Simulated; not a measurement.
# The hydrogen on a lattice site H_O in In2Si2O7 (C2/m) at charge +1

One charge state (+1) of a hydrogen on a lattice site in In2Si2O7 (C2/m), run in a cell of 44 host atoms with 1 O taken out and 1 H put in.

Method: plane-wave PAW DFT, PBEsol; relaxation and single points of a defect supercell at fixed charge in a uniform background.

### Step 1. The starting structure

The cell holds 44 atoms: 8 In, 8 Si, 27 O and 1 H. Cell: a = 9.855 Å, b = 7.251 Å, c = 10.900 Å, α = 62.0°, β = 50.8°, γ = 77.5°. It derives from In2Si2O7 (space group C2/m). Nearest the centre at fractional (0.570, 0.649, 0.587): H28 at 0.00 Å, Si11 at 1.64 Å, In8 at 2.12 Å, In2 at 2.24 Å, O35 at 2.64 Å, O18 at 2.66 Å, O21 at 2.71 Å, O43 at 2.72 Å. The cell carries charge +1.

The host's dielectric constants go in as inputs: principal values (3.35, 3.50, 3.70) for the electrons alone, principal values (8.21, 8.85, 11.48) with the ions, computed on the host (DFPT, PBEsol).

The cell's shortest repeat is 7.3 Å.

### Step 2. Geometry, PBEsol

Each atom starts 0.08 Å or so off its site in a random direction. Forces are taken at one point at (¼, ¼, ¼). The cell holds 1 electron fewer than the neutral one, with a uniform background that keeps it neutral on the whole.

qp1.relax/input.yaml

```yaml
crystal:
  lattice:
    - [-1.04047277, 8.64923477, 4.60844663]
    - [5.59263573, 0.0, 4.6144771]
    - [6.6331085, 8.64923477, 0.00603047]
  atoms:
    - { symbol: In, position: [0.34620636, 0.65379364, 0.34620636] }
    - { symbol: In, position: [0.34620636, 0.65379364, 0.84620636] }
    - { symbol: In, position: [0.84620636, 0.15379364, 0.34620636] }
    - { symbol: In, position: [0.84620636, 0.15379364, 0.84620636] }
    - { symbol: In, position: [0.15379364, 0.84620636, 0.15379364] }
    - { symbol: In, position: [0.15379364, 0.84620636, 0.65379364] }
    - { symbol: In, position: [0.65379364, 0.34620636, 0.15379364] }
    - { symbol: In, position: [0.65379364, 0.34620636, 0.65379364] }
    - { symbol: Si, position: [0.09404068, 0.31571502, 0.40595932] }
    - { symbol: Si, position: [0.09404068, 0.31571502, 0.90595932] }
    - { symbol: Si, position: [0.59404068, 0.81571502, 0.40595932] }
    - { symbol: Si, position: [0.59404068, 0.81571502, 0.90595932] }
    - { symbol: Si, position: [0.40595932, 0.18428498, 0.09404068] }
    - { symbol: Si, position: [0.40595932, 0.18428498, 0.59404068] }
    - { symbol: Si, position: [0.90595932, 0.68428498, 0.09404068] }
    - { symbol: Si, position: [0.90595932, 0.68428498, 0.59404068] }
    - { symbol: O, position: [0.43014603, 0.35124674, 0.41306831] }
    - { symbol: O, position: [0.43014603, 0.35124674, 0.91306831] }
    - { symbol: O, position: [0.93014603, 0.85124674, 0.41306831] }
    - { symbol: O, position: [0.93014603, 0.85124674, 0.91306831] }
    - { symbol: O, position: [0.41306831, 0.80553892, 0.43014603] }
    - { symbol: O, position: [0.41306831, 0.80553892, 0.93014603] }
    - { symbol: O, position: [0.91306831, 0.30553892, 0.43014603] }
    - { symbol: O, position: [0.91306831, 0.30553892, 0.93014603] }
    - { symbol: O, position: [0.06985397, 0.14875326, 0.08693169] }
    - { symbol: O, position: [0.06985397, 0.14875326, 0.58693169] }
    - { symbol: O, position: [0.56985397, 0.64875326, 0.08693169] }
    - { symbol: H, position: [0.56985397, 0.64875326, 0.58693169] }
    - { symbol: O, position: [0.08693169, 0.69446108, 0.06985397] }
    - { symbol: O, position: [0.08693169, 0.69446108, 0.56985397] }
    - { symbol: O, position: [0.58693169, 0.19446108, 0.06985397] }
    - { symbol: O, position: [0.58693169, 0.19446108, 0.56985397] }
    - { symbol: O, position: [0.25, 0.25, 0.25] }
    - { symbol: O, position: [0.25, 0.25, 0.75] }
    - { symbol: O, position: [0.75, 0.75, 0.25] }
    - { symbol: O, position: [0.75, 0.75, 0.75] }
    - { symbol: O, position: [0.33731035, 0.94518124, 0.16268965] }
    - { symbol: O, position: [0.33731035, 0.94518124, 0.66268965] }
    - { symbol: O, position: [0.83731035, 0.44518124, 0.16268965] }
    - { symbol: O, position: [0.83731035, 0.44518124, 0.66268965] }
    - { symbol: O, position: [0.16268965, 0.55481876, 0.33731035] }
    - { symbol: O, position: [0.16268965, 0.55481876, 0.83731035] }
    - { symbol: O, position: [0.66268965, 0.05481876, 0.33731035] }
    - { symbol: O, position: [0.66268965, 0.05481876, 0.83731035] }
  host:
    repeats: [1, 1, 1]
    atoms:
      - { symbol: In, position: [0.34620636, 0.65379364, 0.34620636] }
      - { symbol: In, position: [0.34620636, 0.65379364, 0.84620636] }
      # ... 42 more atoms of the perfect host
total_charge: 1
basis:
  ecutwfc: 420
  xc_grid: 2
hamiltonian:
  xc: pbesol
kpoints:
  mp_grid: { grid: [1, 1, 1], shift: [0.25, 0.25, 0.25] }
scf:
  occupations: { method: fixed }
  max_iter: 100
output:
  forces: true
  charged_corrections:
    epsilon: [[3.69, 0.0, 0.05], [0.0, 3.5, 0.0], [0.05, 0.0, 3.36]]
    static_epsilon: [[11.04, 0.0, -1.11], [0.0, 8.85, 0.0], [-1.11, 0.0, 8.65]]
    defect_position: [0.569902, 0.648773, 0.585768]
relax:
  f_tol: 0.01
  max_steps: 80
  random_displacement: { amplitude: 0.08, seed: 7490 }
checkpoint:
  write: "../qp1.relax.run"
  compress: false
  write_wavefunctions: true
  write_every: 100000
```

Command:

```bash
$ dft run input.yaml --threads 8 --pin off --max-ram 13189MiB --backend cpu --events-out ev --progress --plain --runs-dir out
```

Numbers of over 12 decimals in the logs are rounded to 6 here.

Output:

```text
[... repeated set-up lines and file paths are left out, and long positions are rounded to six places ...]
Engine: dft, aarch64-unknown-linux-gnu
Pseudopotentials: kind: paw
Pseudopotential: In, paw, valence charge 13, recommended cutoff 420 eV (normal), In.paw
Pseudopotential: Si, paw, valence charge 4, recommended cutoff 420 eV (normal), Si.paw
Pseudopotential: O, paw, valence charge 6, recommended cutoff 420 eV (normal), O.paw
Pseudopotential: H, paw, valence charge 1, recommended cutoff 420 eV (normal), H.paw
Functional definition: PBEsol
  exchange = pbesol_x
  correlation = pbesol_c
Crystal: 44 atoms, lattice volume = 528.894 Å³
Basis set: ecut = 420 eV, 10349 PW (Γ), exchange–correlation on 144×100×150 points (8 copies of the dense FFT grid, shifted against one another)
Bands: 193, of which v1, the nominal top of the filled ones, is band 149 counted from 1 (148 counted from 0)
Symmetry: 1 space group operations
k-points: 1
Non-local potential: In, projectors of the file, l = 0: 2, l = 1: 2, l = 2: 2, l = 3: 2
Non-local potential: Si, projectors of the file, l = 0: 2, l = 1: 2, l = 2: 2
Non-local potential: O, projectors of the file, l = 0: 2, l = 1: 2, l = 2: 1
Non-local potential: H, projectors of the file, l = 0: 2, l = 1: 1
PAW form: soft (Blöchl's): semilocal exchange-correlation on the pseudo side does not see the compensation charge
PAW frozen core: In, regenerated for the run's functional, and the local potential with it (the file was generated under x = pbe(κ = 0.804, μ = 0.219515), c = pbe(β = 0.066725))
PAW frozen core: Si, regenerated for the run's functional, and the local potential with it (the file was generated under x = pbe(κ = 0.804, μ = 0.219515), c = pbe(β = 0.066725))
PAW frozen core: O, regenerated for the run's functional, and the local potential with it (the file was generated under x = pbe(κ = 0.804, μ = 0.219515), c = pbe(β = 0.066725))
PAW one-centre angular grid: In, 590 points (default); XC on 64 Gauss nodes
PAW one-centre angular grid: Si, 110 points (default); XC on 64 Gauss nodes
PAW one-centre angular grid: O, 110 points (default); XC on 64 Gauss nodes
PAW one-centre angular grid: H, 110 points (default); XC on 64 Gauss nodes
Initial density: superposition of atomic densities (neutral atoms scaled as one to the charged cell's electrons: chi_scale 0, normalization atom), corrected by the library's trained network
Initial wavefunctions: pseudopotential atomic-orbital guess
Functional: x = pbesol(κ = 0.804, μ = 0.123457), c = pbesol(β = 0.046)
SCF iter   1: F=—  HF=-64367.564849 eV  |F-HF|=—  |Δ(HF+E_count)|=         —  Δρ=9.13e-3  dr2=5.79e-1  ethr=1.77e-3  ⟨swp⟩=5.0  Hψ=635  notcnv=0  defer=42
preconditioner: auto → Resta (q_TF=auto, 2.480 Å⁻¹)  ε∞=3.9  [insulator: Δε(μ)=3.065 eV  Ē_g=16.504 eV  n_scr=134 (ndim 8)  ℏωp=27.9 eV  f_vac=0.052  ε∞_Penn≈3.9]
SCF iter   2: F=—  HF=-64367.398606 eV  |F-HF|=—  |Δ(HF+E_count)|=   1.66e-1  Δρ=2.49e-3  dr2=9.08e-2  ethr=1.94e-4  ⟨swp⟩=2.0  Hψ=271  notcnv=0  defer=42
SCF iter   3: F=—  HF=-64367.371546 eV  |F-HF|=—  |Δ(HF+E_count)|=   2.71e-2  Δρ=1.28e-3  dr2=1.80e-2  ethr=3.05e-5  ⟨swp⟩=3.0  Hψ=281  notcnv=0  defer=42
SCF iter   4: F=—  HF=-64367.365794 eV  |F-HF|=—  |Δ(HF+E_count)|=   5.75e-3  Δρ=5.50e-4  dr2=1.50e-3  ethr=6.04e-6  ⟨swp⟩=3.0  Hψ=280  notcnv=0  defer=42
SCF iter   5: F=—  HF=-64367.365626 eV  |F-HF|=—  |Δ(HF+E_count)|=   1.68e-4  Δρ=2.82e-4  dr2=3.86e-4  ethr=5.03e-7  ⟨swp⟩=2.0  Hψ=340  notcnv=0  defer=42
SCF iter   6: F=—  HF=-64367.365599 eV  |F-HF|=—  |Δ(HF+E_count)|=   2.78e-5  Δρ=7.83e-5  dr2=3.18e-5  ethr=1.30e-7  ⟨swp⟩=2.0  Hψ=300  notcnv=0  defer=42
SCF iter   7: F=—  HF=-64367.365611 eV  |F-HF|=—  |Δ(HF+E_count)|=   1.24e-5  Δρ=3.39e-5  dr2=5.44e-6  ethr=1.07e-8  ⟨swp⟩=2.0  Hψ=294  notcnv=0  defer=42
SCF iter   8: F=-64367.365613 eV  HF=-64367.365613 eV  |F-HF|=4.81e-8  |Δ(HF+E_count)|=   2.15e-6  Δρ=1.56e-5  dr2=1.13e-6  ethr=8.39e-10  ⟨swp⟩=4.0  Hψ=577  notcnv=0
SCF 1 converged in 8 iterations: F = -64367.365613 eV  dr2 = 1.13e-6
  greatest PAW one-centre occupation: 0.991 electrons in one spin orbital (limit 2), on the In atom at site 3 (counted from 0), in its partial waves of l = 2
relax step   1: F+E_penalty+E_count = -64367.36561307 eV  Δ(F+E_penalty+E_count) = +0.000e0 eV  max|allowed force component| = 4.171e0 eV/Å  Δτ_max = 0.0000 Å  (8 SCF iters, dr2 threshold 2.50e-6 eV, accepted)
[... the SCF cycles and remarks between the steps are left out from here to the last step ...]
relax step   2: F+E_penalty+E_count = -64369.56206081 eV  Δ(F+E_penalty+E_count) = -2.196e0 eV  max|allowed force component| = 2.661e0 eV/Å  Δτ_max = 0.1967 Å  (7 SCF iters, dr2 threshold 1.00e-4 eV, accepted)
relax step   3: F+E_penalty+E_count = -64370.42745191 eV  Δ(F+E_penalty+E_count) = -8.654e-1 eV  max|allowed force component| = 8.032e-1 eV/Å  Δτ_max = 0.1152 Å  (6 SCF iters, dr2 threshold 1.00e-4 eV, accepted)
relax step   4: F+E_penalty+E_count = -64370.58721618 eV  Δ(F+E_penalty+E_count) = -1.598e-1 eV  max|allowed force component| = 1.978e-1 eV/Å  Δτ_max = 0.2000 Å  (6 SCF iters, dr2 threshold 5.88e-5 eV, accepted)
relax step   5: F+E_penalty+E_count = -64370.59413004 eV  Δ(F+E_penalty+E_count) = -6.914e-3 eV  max|allowed force component| = 1.171e-1 eV/Å  Δτ_max = 0.0675 Å  (7 SCF iters, dr2 threshold 2.45e-6 eV, accepted)
relax step   6: F+E_penalty+E_count = -64370.59880383 eV  Δ(F+E_penalty+E_count) = -4.674e-3 eV  max|allowed force component| = 6.681e-2 eV/Å  Δτ_max = 0.0286 Å  (7 SCF iters, dr2 threshold 8.57e-7 eV, accepted)
relax step   7: F+E_penalty+E_count = -64370.60023782 eV  Δ(F+E_penalty+E_count) = -1.434e-3 eV  max|allowed force component| = 1.253e-2 eV/Å  Δτ_max = 0.0153 Å  (5 SCF iters, dr2 threshold 1.45e-6 eV, accepted)
SCF iter   1: F=—  HF=-64370.600305 eV  |F-HF|=—  |Δ(HF+E_count)|=         —  Δρ=1.70e-4  dr2=9.36e-5  ethr=1.98e-7  ⟨swp⟩=4.0  Hψ=399  notcnv=0  defer=42
SCF iter   2: F=—  HF=-64370.600279 eV  |F-HF|=—  |Δ(HF+E_count)|=   2.52e-5  Δρ=7.41e-5  dr2=1.65e-5  ethr=3.14e-8  ⟨swp⟩=2.0  Hψ=237  notcnv=0  defer=36
SCF iter   3: F=—  HF=-64370.600275 eV  |F-HF|=—  |Δ(HF+E_count)|=   4.39e-6  Δρ=1.90e-5  dr2=1.47e-6  ethr=5.54e-9  ⟨swp⟩=2.0  Hψ=277  notcnv=0  defer=36
SCF iter   4: F=—  HF=-64370.600275 eV  |F-HF|=—  |Δ(HF+E_count)|=   1.03e-7  Δρ=9.68e-6  dr2=4.00e-7  ethr=4.93e-10  ⟨swp⟩=2.0  Hψ=302  notcnv=0  defer=36
SCF iter   5: F=-64370.600275 eV  HF=-64370.600275 eV  |F-HF|=1.35e-9  |Δ(HF+E_count)|=   6.19e-8  Δρ=1.82e-6  dr2=1.96e-8  ethr=3.36e-11  ⟨swp⟩=2.0  Hψ=636  notcnv=0
SCF 8 converged in 5 iterations: F = -64370.600275 eV  dr2 = 1.96e-8
relax step   8: F+E_penalty+E_count = -64370.60027477 eV  Δ(F+E_penalty+E_count) = -3.695e-5 eV  max|allowed force component| = 4.694e-3 eV/Å  Δτ_max = 0.0020 Å  (5 SCF iters, accepted)
NSCF: frozen V_eff on 1 k-points
the band table was solved once a step of the walk had ended and its energy, with any forces and stress, was formed, with the checks that follow a solve (945 applications of the Hamiltonian). They found nothing against the state; [...]
SCF converged after 5 iterations
Free energy (F): -64370.600275 eV
Harris-Foulkes:  -64370.600275 eV  (|F-HF|=1.35e-9)
Internal energy: -64370.600275 eV  (E = F + TS)
E sigma→0 (E₀):  -64370.600275 eV
Fermi energy:    6.152642 eV
--- Per-component energies (eV) ---
  E_band       = -532.903577
  E_kinetic    = 7093.171325
  E_local      = -20453.200302  (includes V_loc(G=0)·N_el)
  E_nonlocal   = 4482.472679
  E_hartree    = 7772.608557
  E_xc         = -4106.110095
  E_vxc        = -3694.148494  (∫ρ·V_xc dr)
  E_paw        = -40847.394511  (= ΣΔE_a)
  E_vpaw       = -3506.482674  (= ΣTr[D̂ρ^β])
  E_aug_tail   = 0.066424  (compensation charges beyond the density's cutoff)
  E_ewald      = -18315.306831
  E_core_change = 3.092479  (= ΣΔE_core)
  E_smearing   = -0.000000  (= −TS)
  E_closure    = 0.000000  (closes the sum)
  E_deformation_potential = 15.181766  (in the stress; not in F)
  Σ components = -64370.600275   (vs F -64370.600275, Δ=0.00e0)
--- Forces (eV/Å), atoms counted from 1 ---
  atom   1  In     0.00034276    -0.00035171     0.00069864
  atom   2  In    -0.00469366     0.00103232     0.00192643
  [... 5 atoms left out ...]
  atom   8  In     0.00296092    -0.00166547     0.00093901
  [... 2 atoms left out ...]
  atom  11  Si     0.00139477     0.00205059    -0.00089987
  [... 6 atoms left out ...]
  atom  18  O      0.00084543     0.00078338    -0.00082271
  atom  19  O     -0.00018851     0.00092941     0.00032262
  [... 1 atom left out ...]
  atom  21  O     -0.00108271    -0.00133854    -0.00062617
  [... 6 atoms left out ...]
  atom  28  H     -0.00284828    -0.00077544     0.00072697
  [... 6 atoms left out ...]
  atom  35  O      0.00000513    -0.00052442    -0.00063296
  [... 2 atoms left out ...]
  atom  38  O      0.00076785    -0.00094488     0.00076491
  [... 4 atoms left out ...]
  atom  43  O     -0.00017469    -0.00043881     0.00050540
  [... 1 atom left out ...]
  max |Σ_I F_I| component: 3.38e-5 eV/Å
--- Charged-cell corrections in eV (Makov–Payne, q = +1.000 e, ε = [[11.040, 0.000, -1.110], [0.000, 8.850, 0.000], [-1.110, 0.000, 8.650]]) ---
  F (periodic)     = -64370.600275  (uncorrected; the corrections below are reported, never added to it)
  E_corr1          = +0.267753  (monopole, q²α_M/2ε̄L, of the cell on which ε is isotropic)
  F Makov-Payne    = -64370.332521  (F + E_corr1; no measured alignment; for a localised charge, not one spread in a band: unchecked)
  no potential alignment in this run, which stands beside a crystal: run the host's input off dft write-host-input, and read the two finished runs by dft place-levels (neither reads a slab, a wire or a sheet, whose cell leaves a vacuum)
--- Band table (eV) ---
  k-point 0: bands = ["-12.7122", "-12.5282", "-12.3942", "-12.3526", [... 185 left out ...] "17.0420", "17.0926", "17.1531", "17.2337"]
--- Relaxed structure (8 steps of the walk, 8 accepted, 0 SCFs on fresh bases) ---
  F+E_penalty+E_count = -64370.60027477 eV   max|allowed force component| = 4.694e-3 eV/Å
  atoms:
    - { symbol: In, position: [0.344389, 0.649320, 0.349050] }
    - { symbol: In, position: [0.322138, 0.645339, 0.876089] }
    [... 5 atoms left out ...]
    - { symbol: In, position: [0.660497, 0.328599, 0.656548] }
    [... 2 atoms left out ...]
    - { symbol: Si, position: [0.593409, 0.824483, 0.397876] }
    [... 6 atoms left out ...]
    - { symbol: O, position: [0.441852, 0.362111, 0.896808] }
    - { symbol: O, position: [0.919422, 0.846907, 0.420099] }
    [... 1 atom left out ...]
    - { symbol: O, position: [0.408406, 0.799590, 0.436240] }
    [... 6 atoms left out ...]
    - { symbol: H, position: [0.585685, 0.654892, 0.558616] }
    [... 6 atoms left out ...]
    - { symbol: O, position: [0.741151, 0.755984, 0.243482] }
    [... 2 atoms left out ...]
    - { symbol: O, position: [0.353580, 0.927332, 0.660295] }
    [... 4 atoms left out ...]
    - { symbol: O, position: [0.665736, 0.055205, 0.335860] }
    [... 1 atom left out ...]
```

Run time: 34 s. Hardware: 8 threads of Arm Neoverse N1, shared host; peak memory 1 GiB.

Step by step:

| step | energy less that of the first step (eV) | largest force component (eV/Å) |
| --- | --- | --- |
| 1 | 0.0000 | 4.1714 |
| 2 | -2.1964 | 2.6610 |
| 3 | -3.0618 | 0.8032 |
| 4 | -3.2216 | 0.1978 |
| 5 | -3.2285 | 0.1171 |
| 6 | -3.2332 | 0.0668 |
| 7 | -3.2346 | 0.0125 |
| 8 | -3.2347 | 0.0047 |

The atoms that moved most (Å, from the sites as typed, ahead of the random displacement, the mean shift of all atoms taken out):

| atom | dx | dy | dz | length |
| --- | --- | --- | --- | --- |
| In2 | 0.184 | 0.046 | -0.145 | 0.239 |
| H28 | -0.162 | -0.112 | 0.105 | 0.223 |
| O33 | 0.010 | -0.158 | 0.153 | 0.220 |
| O38 | -0.125 | 0.116 | -0.003 | 0.170 |
| O34 | -0.059 | 0.037 | -0.130 | 0.148 |
| O35 | 0.007 | -0.137 | -0.009 | 0.137 |
| O18 | -0.051 | -0.043 | 0.108 | 0.127 |
| In8 | -0.079 | 0.078 | -0.046 | 0.120 |

The largest force component ends at 0.0047 eV/Å, within the tolerance of 0.01 eV/Å. The energy fell by 3.23 eV, counted from the randomly displaced start.

Neighbours of H28 at the end:

| atom | distance (Å) |
| --- | --- |
| Si11 | 1.561 |
| In8 | 2.269 |
| O35 | 2.479 |
| O21 | 2.602 |
| O43 | 2.625 |
| In2 | 2.685 |
| O38 | 2.694 |
| O18 | 2.728 |

(Continued in part 2 of 2.)

[Logs are printed without paths, hosts, clocks, repeated set-up lines and the standing remarks that a program may print on its own settings, such as how far it seeks lower states.]

[Hosts, paths, dates, database ids (printed as entryN), source tags and the programs' standing remarks are cut or masked in the printed files.]

[A defect's name tells the site on which it was built; relaxed atoms can leave that site.]

[For some hosts the program warned that the k-mesh of the response run may be too coarse for force constants and the static dielectric constant; such warnings are not shown here.]
